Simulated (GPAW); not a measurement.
**Bands by layer and vacuum level of monolayer ZrHCl**

Wanted: the bands by layer, the work function or ionisation potential, and valence spectra of monolayer ZrHCl.

Main program and level: GPAW 26.7.0; DFT, LDA, PAW datasets of GPAW, plane waves, scalar-relativistic.

**1. The structure**

The cell holds 6 atoms: 2 Cl, 2 Zr and 2 H. Cell: a = 3.359 Å, b = 3.359 Å, c = 21.514 Å, α = 90.0°, β = 90.0°, γ = 120.0°. It derives from ZrHCl. How the cell was made: sheets cut from a layered crystal; 1 sheet. Regions: L1, 1 atom (1 Cl); L2, 1 atom (1 Zr); L3, 1 atom (1 H); mid, 1 atom (1 H); rest, 2 atoms (1 Zr and 1 Cl). Vacuum lies along c.

Structure file:

```cif
data_structure
_symmetry_space_group_name_H-M 'P 1'
_symmetry_Int_Tables_number 1
_cell_length_a 3.3592
_cell_length_b 3.3592
_cell_length_c 21.5140
_cell_angle_alpha 90.000
_cell_angle_beta 90.000
_cell_angle_gamma 120.000
_cell_volume 210.24
loop_
_atom_site_label
_atom_site_type_symbol
_atom_site_fract_x
_atom_site_fract_y
_atom_site_fract_z
_atom_site_occupancy
Cl1 Cl 0.66667 0.33333 0.64585 1
Zr2 Zr 0.33333 0.66667 0.56713 1
H3 H 0.66667 0.33333 0.52627 1
H4 H 0.33333 0.66667 0.47373 1
Zr5 Zr 0.66667 0.33333 0.43287 1
Cl6 Cl 0.33333 0.66667 0.35415 1
```

**2. Bands by layer**

The main run: bands along the zone's path, the DOS and the planar potential.

Contents of run.py:

```python
import json
import numpy as np
from ase import Atoms
from ase.parallel import paropen
from gpaw import GPAW, PW, FermiDirac, Mixer, MixerDif, setup_paths

atoms = Atoms(['Cl', 'Zr', 'H', 'H', 'Zr', 'Cl'],
              cell=[[3.359189, 0.0, 0.0], [-1.679594, 2.909143, 0.0], [0.0, 0.0, 21.514014]],
              scaled_positions=[[0.666667, 0.333333, 0.645851], [0.333334, 0.666666, 0.567129], [0.666667, 0.333333, 0.52627], [0.333333, 0.666667, 0.47373], [0.666666, 0.333334, 0.432871], [0.333333, 0.666667, 0.354149]],
              pbc=(True, True, True))
params = dict(mode=PW(500),
              xc='LDA',
              kpts={'size': (12, 12, 1), 'gamma': True},
              occupations=FermiDirac(0.05),
              nbands=-8,
              maxiter=200,
              txt='gs.txt',
              mixer=Mixer(0.05, 8, 80))
atoms.calc = calc = GPAW(**params)
atoms.get_potential_energy()
ef = calc.get_fermi_level()
nk, ns = len(calc.get_ibz_k_points()), calc.get_number_of_spins()
out = dict(free=atoms.get_potential_energy(force_consistent=True), ef=ef, nel=calc.get_number_of_electrons(), cell=atoms.cell[:], frac=atoms.get_scaled_positions(wrap=False),
           eig=[[calc.get_eigenvalues(k, s) for k in range(nk)] for s in range(ns)], forces=atoms.get_forces(apply_constraint=False))
out['v'] = calc.get_electrostatic_potential().mean(axis=(0, 1))
out['site_potential'] = calc.get_atomic_electrostatic_potentials()
dos = calc.dos(shift_fermi_level=False)
e = ef + np.arange(-30, 12, 0.05)
out['e'], out['dos'] = e - ef, dos.raw_dos(e, width=0.15)
kpts = [[0.333333, 0.333333, 0.0], [0.316667, 0.316667, 0.0], [0.3, 0.3, 0.0], [0.283333, 0.283333, 0.0], ..., [0.35, 0.3, 0.0]]  # list cut here
bands = calc.fixed_density(kpts=kpts, symmetry='off', txt='bands.txt', convergence={'bands': -2})
out['band_e'] = [[bands.get_eigenvalues(k, s) for k in range(len(kpts))] for s in range(ns)]
bands.write('bands.gpw', mode='all')
with paropen('out.json', 'w') as f:
    json.dump(out, f, default=lambda a: a.tolist())
```

Command:

```
$ OMP_NUM_THREADS=1 mpirun -n 2 gpaw python run.py > run.log
```

Numbers of over 12 decimals in the logs are rounded to 6 here.

Output:

```text
__  _  _
 | _ |_)|_||  |
 |__||  | ||/\| - 26.7.0

units:  Angstrom and eV
cores:  2
OpenMP: True

Versions:

Paths:

Git-hashes:

OMP_NUM_THREADS: 1

Environment variables:
  GPAW_CPUPY:          False
  GPAW_DEBUG:          False
  GPAW_MPI_BACKEND:    cgpaw
  GPAW_MPI_OPTIONS:    None
  GPAW_NO_C_EXTENSION: False
  GPAW_NO_GPU_MPI:     False
  GPAW_TRACE:          False
  GPAW_USE_GPUS:       False

Input parameters:
  mode=PW(ecut=500.0),
  kpts=MonkhorstPack(size=(12, 12, 1), gamma=True),
  maxiter=200,
  mixer=Pulay(name='pulay', nmaxold=8, beta=0.05, weight=80, sigma=0.015, g_ss=None),
  nbands=-8,
  occupations=Occupations(name='fermi-dirac', width=0.05, fixmagmom=False),
  xc=XC(name='LDA')

Diagonalizing LCAO Hamiltonian
Converting LCAO to pw mode

           Cl

        Zr

        H  H

           Zr

        Cl

Atoms  # Å, Bohr magnetons
|   | symbol |         x |        y |         z |    initial magnetic moments |
|---|--------|-----------|----------|-----------|-----------------------------|
| 0 |     Cl |  1.679596 | 0.969713 | 13.894847 | ( 0.0000,  0.0000,  0.0000) |
| 1 |     Zr |  0.000004 | 1.939427 | 12.201221 | ( 0.0000,  0.0000,  0.0000) |
| 2 |      H |  1.679596 | 0.969713 | 11.322180 | ( 0.0000,  0.0000,  0.0000) |
| 3 |      H | -0.000001 | 1.939430 | 10.191834 | ( 0.0000,  0.0000,  0.0000) |
| 4 |     Zr |  1.679591 | 0.969716 |  9.312793 | ( 0.0000,  0.0000,  0.0000) |
| 5 |     Cl | -0.000001 | 1.939430 |  7.619167 | ( 0.0000,  0.0000,  0.0000) |

Unit cell  # Å
| periodic |         x |        y |         z |   lengths |     angles |
|----------|-----------|----------|-----------|-----------|------------|
|      yes |  3.359189 | 0.000000 |  0.000000 |  3.359189 |  90.000000 |
|      yes | -1.679594 | 2.909143 |  0.000000 |  3.359189 |  90.000000 |
|      yes |  0.000000 | 0.000000 | 21.514014 | 21.514014 | 119.999993 |

Number of symmetries: 2
Symmetry operations  # r_c * U_cc + t_c -> r_c
|   | kind |            matrix            |
|---|------|------------------------------|
| 0 |  E   |  1, 0, 0,  0, 1, 0,  0, 0, 1 |
| 1 |  i   | -1, 0, 0,  0,-1, 0,  0, 0,-1 |

BZ-sampling:
  Number of BZ points: 144
  Number of IBZ points: 74

  Monkhorst-Pack size: [12, 12, 1]
  Monkhorst-Pack shift: [0.041667, 0.041667, 0.0]

K-points  # in reciprocal-cell coordinates
|     |                                coordinates |     weight |
|-----|--------------------------------------------|------------|
|   0 | ( -0.00000000,  -0.00000000,   0.00000000) | 0.00694444 |
|   1 | ( -0.00000000,   0.08333333,   0.00000000) | 0.01388889 |
|   2 | ( -0.00000000,   0.16666667,   0.00000000) | 0.01388889 |
|   3 | ( -0.00000000,   0.25000000,   0.00000000) | 0.01388889 |
|   4 | ( -0.00000000,   0.33333333,   0.00000000) | 0.01388889 |
|   5 | ( -0.00000000,   0.41666667,   0.00000000) | 0.01388889 |
|   6 | ( -0.00000000,   0.50000000,   0.00000000) | 0.00694444 |
|   7 | (  0.08333333,  -0.41666667,   0.00000000) | 0.01388889 |
|   8 | (  0.08333333,  -0.33333333,   0.00000000) | 0.01388889 |
|   9 | (  0.08333333,  -0.25000000,   0.00000000) | 0.01388889 |
| ... |                                            |            |
|  73 | (  0.50000000,   0.50000000,   0.00000000) | 0.00694444 |

Plane wave coefficients: 5388
Cutoff: 500.0 eV

Spin-components: 1 (collinear spins)
Bands:           28
Projectors:      28
Spin-degeneracy: 2
Datatype:        complex128

  Storage: CPU
  Wave functions: 175_274_624 bytes (87_637_312 per core)
  Projectors: 181_534_432 bytes (90_767_216 per core)

Parallelization:
  kpt:    2
  domain: 1
  band:   1

Density:
  Valence electrons: 40.0
  Components: 1
  Grid points: [ 18  18 112]
  Charge: 0.0  # |e|

Potential:
  Grid points: [ 18  18 112]

species:
  Cl:
    name:    Chlorine
    Z:       17.0
    valence: 7
    core:    10
    charge:  0.0  # [|e|]
    file:    Cl.LDA.gz
    compensation charges:
      type: gauss
      rc: 0.25  # [Å]
      lmax: 2
    cutoffs:
      filter: 1.40  # [Å]
      core: 1.49  # [Å]
    projectors
    | kind |    occ | energy [eV] | rcut [Å] |
    |------|--------|-------------|----------|
    |   3s |  2.000 |     -20.688 |    0.794 |
    |   3p |  5.000 |      -8.701 |    0.794 |
    |    s |        |       6.523 |    0.794 |
    |    p |        |      18.511 |    0.794 |
    |    d |        |       0.000 |    0.794 |

    Using partial waves for Cl as LCAO basis

  Zr:
    name:    Zirconium
    Z:       40.0
    valence: 12
    core:    28
    charge:  0.0  # [|e|]
    file:    Zr.LDA.gz
    compensation charges:
      type: gauss
      rc: 0.40  # [Å]
      lmax: 2
    cutoffs:
      filter: 2.39  # [Å]
      core: 1.59  # [Å]
    projectors
    | kind |    occ | energy [eV] | rcut [Å] |
    |------|--------|-------------|----------|
    |   4s |  2.000 |     -54.491 |    1.323 |
    |   5s |  2.000 |      -4.587 |    1.323 |
    |   4p |  6.000 |     -32.510 |    1.334 |
    |   5p |  0.000 |      -1.548 |    1.334 |
    |   4d |  2.000 |      -3.736 |    1.244 |
    |    d |        |      23.475 |    1.244 |

    Using partial waves for Zr as LCAO basis

  H:
    name:    Hydrogen
    Z:       1.0
    valence: 1
    core:    0
    charge:  0.0  # [|e|]
    file:    H.LDA.gz
    compensation charges:
      type: gauss
      rc: 0.15  # [Å]
      lmax: 2
    cutoffs:
      filter: 0.85  # [Å]
      core: 0.53  # [Å]
    projectors
    | kind |    occ | energy [eV] | rcut [Å] |
    |------|--------|-------------|----------|
    |   1s |  1.000 |      -6.353 |    0.476 |
    |    s |        |      20.858 |    0.476 |
    |    p |        |       0.000 |    0.476 |

    Using partial waves for H as LCAO basis

Reference energy: -220635.642574  # eV

eigensolver:
  PPCG
  Converge bands: occupied
  niter=2

density mixing:
  Pulay-Mixer
  Linear mixing parameters: 0.05
  Old densities: 8
  Fourier metric: weight=80, sigma=0.015

occupation numbers:
  Fermi-Dirac:
    width: 0.0500  # eV

poisson solver:
  ecut: 4000.0  # eV

xc functional:
  name: None

Initialization done in: 3.436 s

convergence criteria:
- Maximum [total energy] change in last 3 cyles: 0.0005 eV / valence electron
- Maximum integral of absolute [dens]ity change: 0.0001 electrons / valence electron
- Maximum integral of absolute [eigenst]ate change: 4e-08 eV^2 / valence electron
maximum number of iterations: 200

SCF iterations
|iter     |     time |      energy | eigst |  dens |
|---------|----------|-------------|-------|-------|
|iter:   1|       0s |  -36.416954 | +0.29 |       |
|iter:   2|       9s |  -35.920490 | -1.19 | -1.18 |
|iter:   3|      19s |  -35.036063 | -1.11 | -1.23 |
|iter:   4|      29s |  -34.879952 | -1.95 | -1.40 |
|iter:   5|      39s |  -34.753484 | -1.65 | -1.52 |
|iter:   6|      49s |  -34.745931 | -2.84 | -1.85 |
|iter:   7|      59s |  -34.745952c| -3.11 | -2.08 |
|iter:   8|      69s |  -34.745454c| -3.46 | -2.45 |
|iter:   9|      79s |  -34.745566c| -4.60 | -2.79 |
|iter:  10|      89s |  -34.745414c| -4.78 | -3.11 |
|iter:  11|      99s |  -34.745410c| -5.80 | -3.65 |
|iter:  12|     109s |  -34.745405c| -6.68 | -3.70 |
|iter:  13|     119s |  -34.745406c| -6.55 | -3.96 |
|iter:  14|     129s |  -34.745406c| -7.70c| -4.44c|

Converged in 14 steps
SCF loop duration: 139.413 s (9.958 s/step)
Energy contributions relative to reference atoms: (reference = -220635.642574)

Energy contributions:
  Kinetic:          19.307918
  Coulomb:         -21.925358
  Zero:              0.669064
  External:          0.000000
  Xc:              -32.789433
  Entropy:          -0.015196
  Spinorbit:         0.000000
  ----------------------------
  Free energy:     -34.753004
  Extrapolated:    -34.745406

dipole moment: (0.000002, 0.000004, 0.000030)  # |e|*Ang

Fermi level: 1.109
Eigenvalues  # (at kpt = [-0.000, -0.000, 0.000])
| band index |      eig [eV] | occ [0-2] |
|------------|---------------|-----------|
|          0 |       -48.343 |     2.000 |
|        ... |               |           |
|         11 |        -6.263 |     2.000 |
|         12 |        -4.388 |     2.000 |
|         13 |        -3.514 |     2.000 |
|         14 |        -3.514 |     2.000 |
|         15 |        -3.488 |     2.000 |
|         16 |        -3.488 |     2.000 |
|         17 |        -2.929 |     2.000 |
|         18 |         0.215 |     2.000 |
|         19 |         1.217 |     0.210 |
|         20 |         1.217 |     0.210 |
|         21 |         1.605 |     0.000 |
|         22 |         1.605 |     0.000 |
|         23 |         3.257 |     0.000 |
|         24 |         3.257 |     0.000 |
|         25 |         3.407 |     0.000 |
|         26 |         3.407 |     0.000 |
|         27 |         3.856 |     0.000 |

No gap
No difference between direct/indirect transitions

Forces  # eV/Ang
|        x |        y |        z |
|----------|----------|----------|
|  0.00001 | -0.00000 | -0.00980 |  # Cl   0
| -0.00001 |  0.00001 | -0.00796 |  # Zr   1
| -0.00000 |  0.00000 | -0.01878 |  # H    2
|  0.00000 | -0.00000 |  0.01878 |  # H    3
|  0.00001 | -0.00001 |  0.00796 |  # Zr   4
| -0.00001 |  0.00000 |  0.00980 |  # Cl   5

Force computation time: 0.726  # s

timing:  # [seconds]
  Total:  251.943  # ━━━━━━━━━━━━━━━━━━━━━━━━━━━━━━━━━━━━━━━━━━━━━━━━━━━━━━━━
  Init:     3.035  # ╸
  SCF:    139.413  # ━━━━━━━━━━━━━━━━━━━━━━━━━━━━━━━
  Forces:   0.726  #

Max RSS: 491.961  # MiB
```

It took 4.2 min on 2 MPI ranks of Arm Neoverse V1, shared host; 8.5 min of CPU time.

This step gave:

```yaml
free_energy: -34.75 eV
fermi_energy: 1.109 eV
work_function_upper_face: 4.033 eV
work_function_lower_face: 4.033 eV
dos_at_the_fermi_level: 1.833 states/eV/cell
```

A(k,E), total over k along the path and E. Zero: Fermi level.

Values in eV⁻¹, 12 rows by 16 columns, each cell a mean:
```
2.26 1.36 1.35 1.54 2.37 2.69 2.63 2.69 2.64 2.60 2.41 1.90 1.15 0.87 1.44 2.34
0.67 0.89 1.16 1.60 1.75 0.91 0.65 0.73 1.23 1.50 1.68 1.10 1.04 0.86 0.53 0.66
1.62 1.38 1.12 1.10 1.41 2.74 3.54 3.22 2.25 1.49 0.45 0.24 0.21 0.42 1.09 1.60
0.23 0.72 1.08 1.19 1.65 1.72 1.21 1.45 1.66 0.98 0.69 0.71 0.75 0.95 0.81 0.24
0.50 0.66 0.94 1.14 0.90 0.47 0.44 0.44 0.68 1.28 1.41 1.23 1.16 0.92 0.66 0.50
0.67 0.53 0.32 0.18 0.13 0.12 0.12 0.12 0.12 0.16 0.26 0.38 0.40 0.43 0.54 0.67
0.10 0.10 0.11 0.12 0.14 0.17 0.20 0.19 0.15 0.13 0.12 0.11 0.11 0.10 0.10 0.10
0.13 0.15 0.20 0.41 0.94 1.32 1.56 1.44 1.13 0.62 0.28 0.20 0.18 0.16 0.14 0.13
1.15 1.52 2.02 2.51 3.00 3.77 3.81 3.85 3.42 3.15 2.94 2.51 2.09 1.59 1.28 1.14
2.03 2.33 2.35 2.11 2.14 1.43 1.17 1.25 1.82 1.62 1.50 1.96 2.40 2.88 2.77 2.06
4.26 3.03 2.67 2.49 1.07 0.31 0.21 0.25 0.58 1.97 2.59 2.15 2.11 2.18 2.77 4.20
1.42 1.95 1.69 1.03 0.78 0.97 0.98 0.98 0.90 0.72 1.28 1.69 1.54 1.76 1.95 1.45
```
Columns: k along the path (Å⁻¹) from 0 to 2.95; rows upwards: E (eV) from -7.7 to 2.34.

A(k,E), top over k along the path and E. Zero: Fermi level.

Values in eV⁻¹, 12 rows by 16 columns, each cell a mean:
```
0.79 0.45 0.42 0.52 0.83 0.92 0.87 0.91 0.92 0.91 0.84 0.65 0.39 0.29 0.49 0.82
0.24 0.31 0.38 0.50 0.58 0.32 0.22 0.25 0.43 0.50 0.48 0.24 0.22 0.22 0.17 0.24
0.61 0.48 0.36 0.35 0.45 0.91 1.19 1.08 0.72 0.44 0.12 0.06 0.06 0.12 0.37 0.60
0.08 0.26 0.39 0.42 0.56 0.58 0.42 0.50 0.57 0.35 0.25 0.26 0.27 0.35 0.30 0.08
0.09 0.14 0.24 0.34 0.30 0.17 0.16 0.16 0.23 0.42 0.45 0.38 0.35 0.25 0.14 0.09
0.12 0.11 0.08 0.06 0.05 0.05 0.05 0.05 0.05 0.05 0.08 0.11 0.11 0.11 0.11 0.12
0.03 0.03 0.04 0.04 0.05 0.07 0.08 0.07 0.06 0.05 0.04 0.04 0.04 0.03 0.03 0.03
0.04 0.05 0.07 0.14 0.30 0.45 0.58 0.52 0.37 0.20 0.10 0.07 0.07 0.06 0.05 0.04
0.36 0.47 0.67 0.97 1.32 1.78 1.82 1.84 1.57 1.33 1.17 0.99 0.85 0.59 0.41 0.35
0.74 0.96 1.05 0.95 0.98 0.60 0.46 0.50 0.82 0.72 0.60 0.74 0.87 1.13 1.12 0.75
1.79 1.26 1.18 1.13 0.46 0.13 0.09 0.10 0.25 0.89 1.15 0.86 0.80 0.82 1.08 1.76
0.60 0.77 0.55 0.29 0.31 0.38 0.39 0.39 0.36 0.26 0.44 0.71 0.68 0.76 0.84 0.62
```
Columns: k along the path (Å⁻¹) from 0 to 2.95; rows upwards: E (eV) from -7.7 to 2.34.

A(k,E), middle over k along the path and E. Zero: Fermi level.

Ten even steps from '_' (0.03 eV⁻¹) to '@' (1.38 eV⁻¹), each cell a mean:
```
%%++--====::--++##%%@@@@@@@@@@%%##******++**==----::==++**%%
..::--..::==--::::::::......::::--====----::..________......
____..::--==++++--..__________..::--::==----====::..________
::::::........--++++==------------++##**++==----====--::::::
::::::------::..::==**%%@@@@%%####++::..____________....::::
__..::::....::--==++**++++++++--..__________________..::..__
______..::::::--====::::..::::==--....__________..::::______
__________..::--==--::::::::::::====--::::::::::::..________
::::::--======::__________________::--====------------::::::
****++--::..__________________________....::::::::--==++****
____________________________________________________________
____________________________________________________________
____________________________________________________________
__________________..::::::::::..____________________________
__________..::======--::::::--======--..____________________
......--++**++--::................::==++++--................
%%%%%%**==::........__......____..::::--==**%%%%%%####%%%%%%
::............____..::::::::::..______....::::::----::::::::
::----::::..__________________________......::::::::----::::
++++--::........__________________....::----==========++++++
::--==++==::..........______................________..::::::
______..--**==..______........______::==--::......::::..____
```
Columns: k along the path (Å⁻¹) from 0 to 2.95; rows upwards: E (eV) from -7.7 to 2.34.

Peaks of A(k,E) at the labelled points: for each region the eleven nearest the zero at most, each over 6 % of that point's highest, and the highest may be left out; weight and spread sum the levels within three half widths or 0.3 eV, so near peaks share levels. Peaks of the spectral function, the first 40 of 65 rows:

| point | weight on | E (eV) | A (1/eV) | weight near the peak | rms spread of levels (eV) |
| --- | --- | --- | --- | --- | --- |
| K | total | -6.78 | 8.111 | 4 | 0.044 |
| K | total | -6.14 | 4.817 | 2 | 0 |
| K | total | -5.24 | 4.434 | 2 | 0 |
| K | total | -1.88 | 2.171 | 1 | 0 |
| K | total | 0.22 | 2.4 | 1 | 0 |
| K | total | 0.66 | 2.422 | 2 | 0.225 |
| K | total | 2.18 | 5.498 | 3 | 0.073 |
| K | top | -6.78 | 3.4 | 1.675 | 0.044 |
| K | top | -6.14 | 2.125 | 0.897 | 0 |
| K | top | -5.24 | 1.347 | 0.596 | 0 |
| K | top | -1.88 | 0.363 | 0.162 | 0 |
| K | top | 0.22 | 0.947 | 0.398 | 0 |
| K | top | 0.66 | 0.922 | 0.779 | 0.225 |
| K | top | 2.18 | 1.977 | 1.071 | 0.072 |
| K | middle | -6.74 | 1.401 | 0.65 | 0.022 |
| K | middle | -6.14 | 0.566 | 0.206 | 0 |
| K | middle | -5.24 | 1.74 | 0.809 | 0 |
| K | middle | -1.88 | 1.446 | 0.676 | 0 |
| K | middle | 0.22 | 0.506 | 0.204 | 0 |
| K | middle | 0.66 | 0.578 | 0.442 | 0.225 |
| K | middle | 2.18 | 1.545 | 0.858 | 0.075 |
| Γ | total | -7.38 | 2.165 | 1 | 0 |
| Γ | total | -5.5 | 2.402 | 1 | 0 |
| Γ | total | -4.6 | 8.602 | 4 | 0.013 |
| Γ | total | -4.04 | 2.717 | 1 | 0 |
| Γ | total | -0.9 | 2.297 | 1 | 0 |
| Γ | total | 0.12 | 4.89 | 4 | 0.194 |
| Γ | total | 0.48 | 4.878 | 4 | 0.194 |
| Γ | total | 2.18 | 5.44 | 3 | 0.071 |
| Γ | top | -7.38 | 0.852 | 0.393 | 0 |
| Γ | top | -5.5 | 0.905 | 0.365 | 0 |
| Γ | top | -4.62 | 4.184 | 1.963 | 0.013 |
| Γ | top | -4.06 | 0.909 | 0.291 | 0 |
| Γ | top | -0.9 | 0.824 | 0.36 | 0 |
| Γ | top | 0.12 | 1.551 | 1.338 | 0.193 |
| Γ | top | 0.48 | 1.721 | 1.338 | 0.193 |
| Γ | top | 2.16 | 1.79 | 0.982 | 0.07 |
| Γ | middle | -7.38 | 0.461 | 0.214 | 0 |
| Γ | middle | -5.5 | 0.592 | 0.27 | 0 |
| Γ | middle | -4.6 | 0.236 | 0.074 | 0.013 |

The planar mean, electrostatic potential oscillates, so the rows of the table below give means over windows of 1 Å about each position, cut where the curve ends. Its maxima inside the range that stand out by 2 % of the span (Å: eV): 8.4: -5.04, 10.8: 0.261, 13.2: -5.04. Its minima: 7.6: -17.8, 9.3: -20.8, 12.2: -20.8, 13.9: -17.8.

From the Fermi level. The planar mean, electrostatic potential by z; means over each step:

| z (Å) | planar mean, electrostatic potential (eV) |
| --- | --- |
| 0 | 4.03 |
| 1 | 4.03 |
| 2 | 4.03 |
| 3 | 4.03 |
| 4 | 4.03 |
| 5 | 4.02 |
| 6 | 3.73 |
| 7 | -3.58 |
| 8 | -10.7 |
| 9 | -14.9 |
| 10 | -8.61 |
| 11 | -2.06 |
| 12 | -16.1 |
| 13 | -8.39 |
| 14 | -11.9 |
| 15 | 2.32 |
| 16 | 3.97 |
| 17 | 4.03 |
| 18 | 4.03 |
| 19 | 4.03 |
| 20 | 4.03 |
| 21 | 4.03 |

The DOS has structure finer than the step of the table below, so its rows give means over 1 eV, whole bins alone (the curve runs from -19.1 to 1.95 eV). Peaks (eV: height): -17.1: 8.39, -6.8: 5.73, -6.3: 5.95, -5.2: 9.56, -1.8: 4.06, -0.8: 4.05, 0.6: 3.56.

DOS against E, zero at the Fermi level; means over each step:

| E (eV) | DOS (states/eV/cell) |
| --- | --- |
| -18 | 0.623 |
| -17 | 3.38 |
| -16 | 0 |
| -15 | 0 |
| -14 | 0 |
| -13 | 0 |
| -12 | 0 |
| -11 | 0 |
| -10 | 0 |
| -9 | 0.0667 |
| -8 | 1.32 |
| -7 | 3.97 |
| -6 | 4.02 |
| -5 | 6.08 |
| -4 | 0.547 |
| -3 | 0 |
| -2 | 1.33 |
| -1 | 2.08 |
| 0 | 1.71 |
| 1 | 2.41 |

Electrostatic potential energy averaged over the atom's compensation charge by atom:

| atom | electrostatic potential energy averaged over the atom's compensation charge (eV) |
| --- | --- |
| Cl1 | -191 |
| Zr2 | -98 |
| H3 | -44 |
| H4 | -44 |
| Zr5 | -98 |
| Cl6 | -191 |

[end of part 1 of 2]

[Logs are printed without paths, hosts, clocks, repeated set-up lines and the standing remarks that a program may print on its own settings, such as how far it seeks lower states.]

[Hosts, paths, dates, database ids (printed as entryN), source tags and the programs' standing remarks are cut or masked in the printed files.]

[Maps of the electrostatic potential energy from the unnamed code leave out the sawtooth potential of an applied field or a dipole correction, so their vacuum need not be flat; work functions include it.]
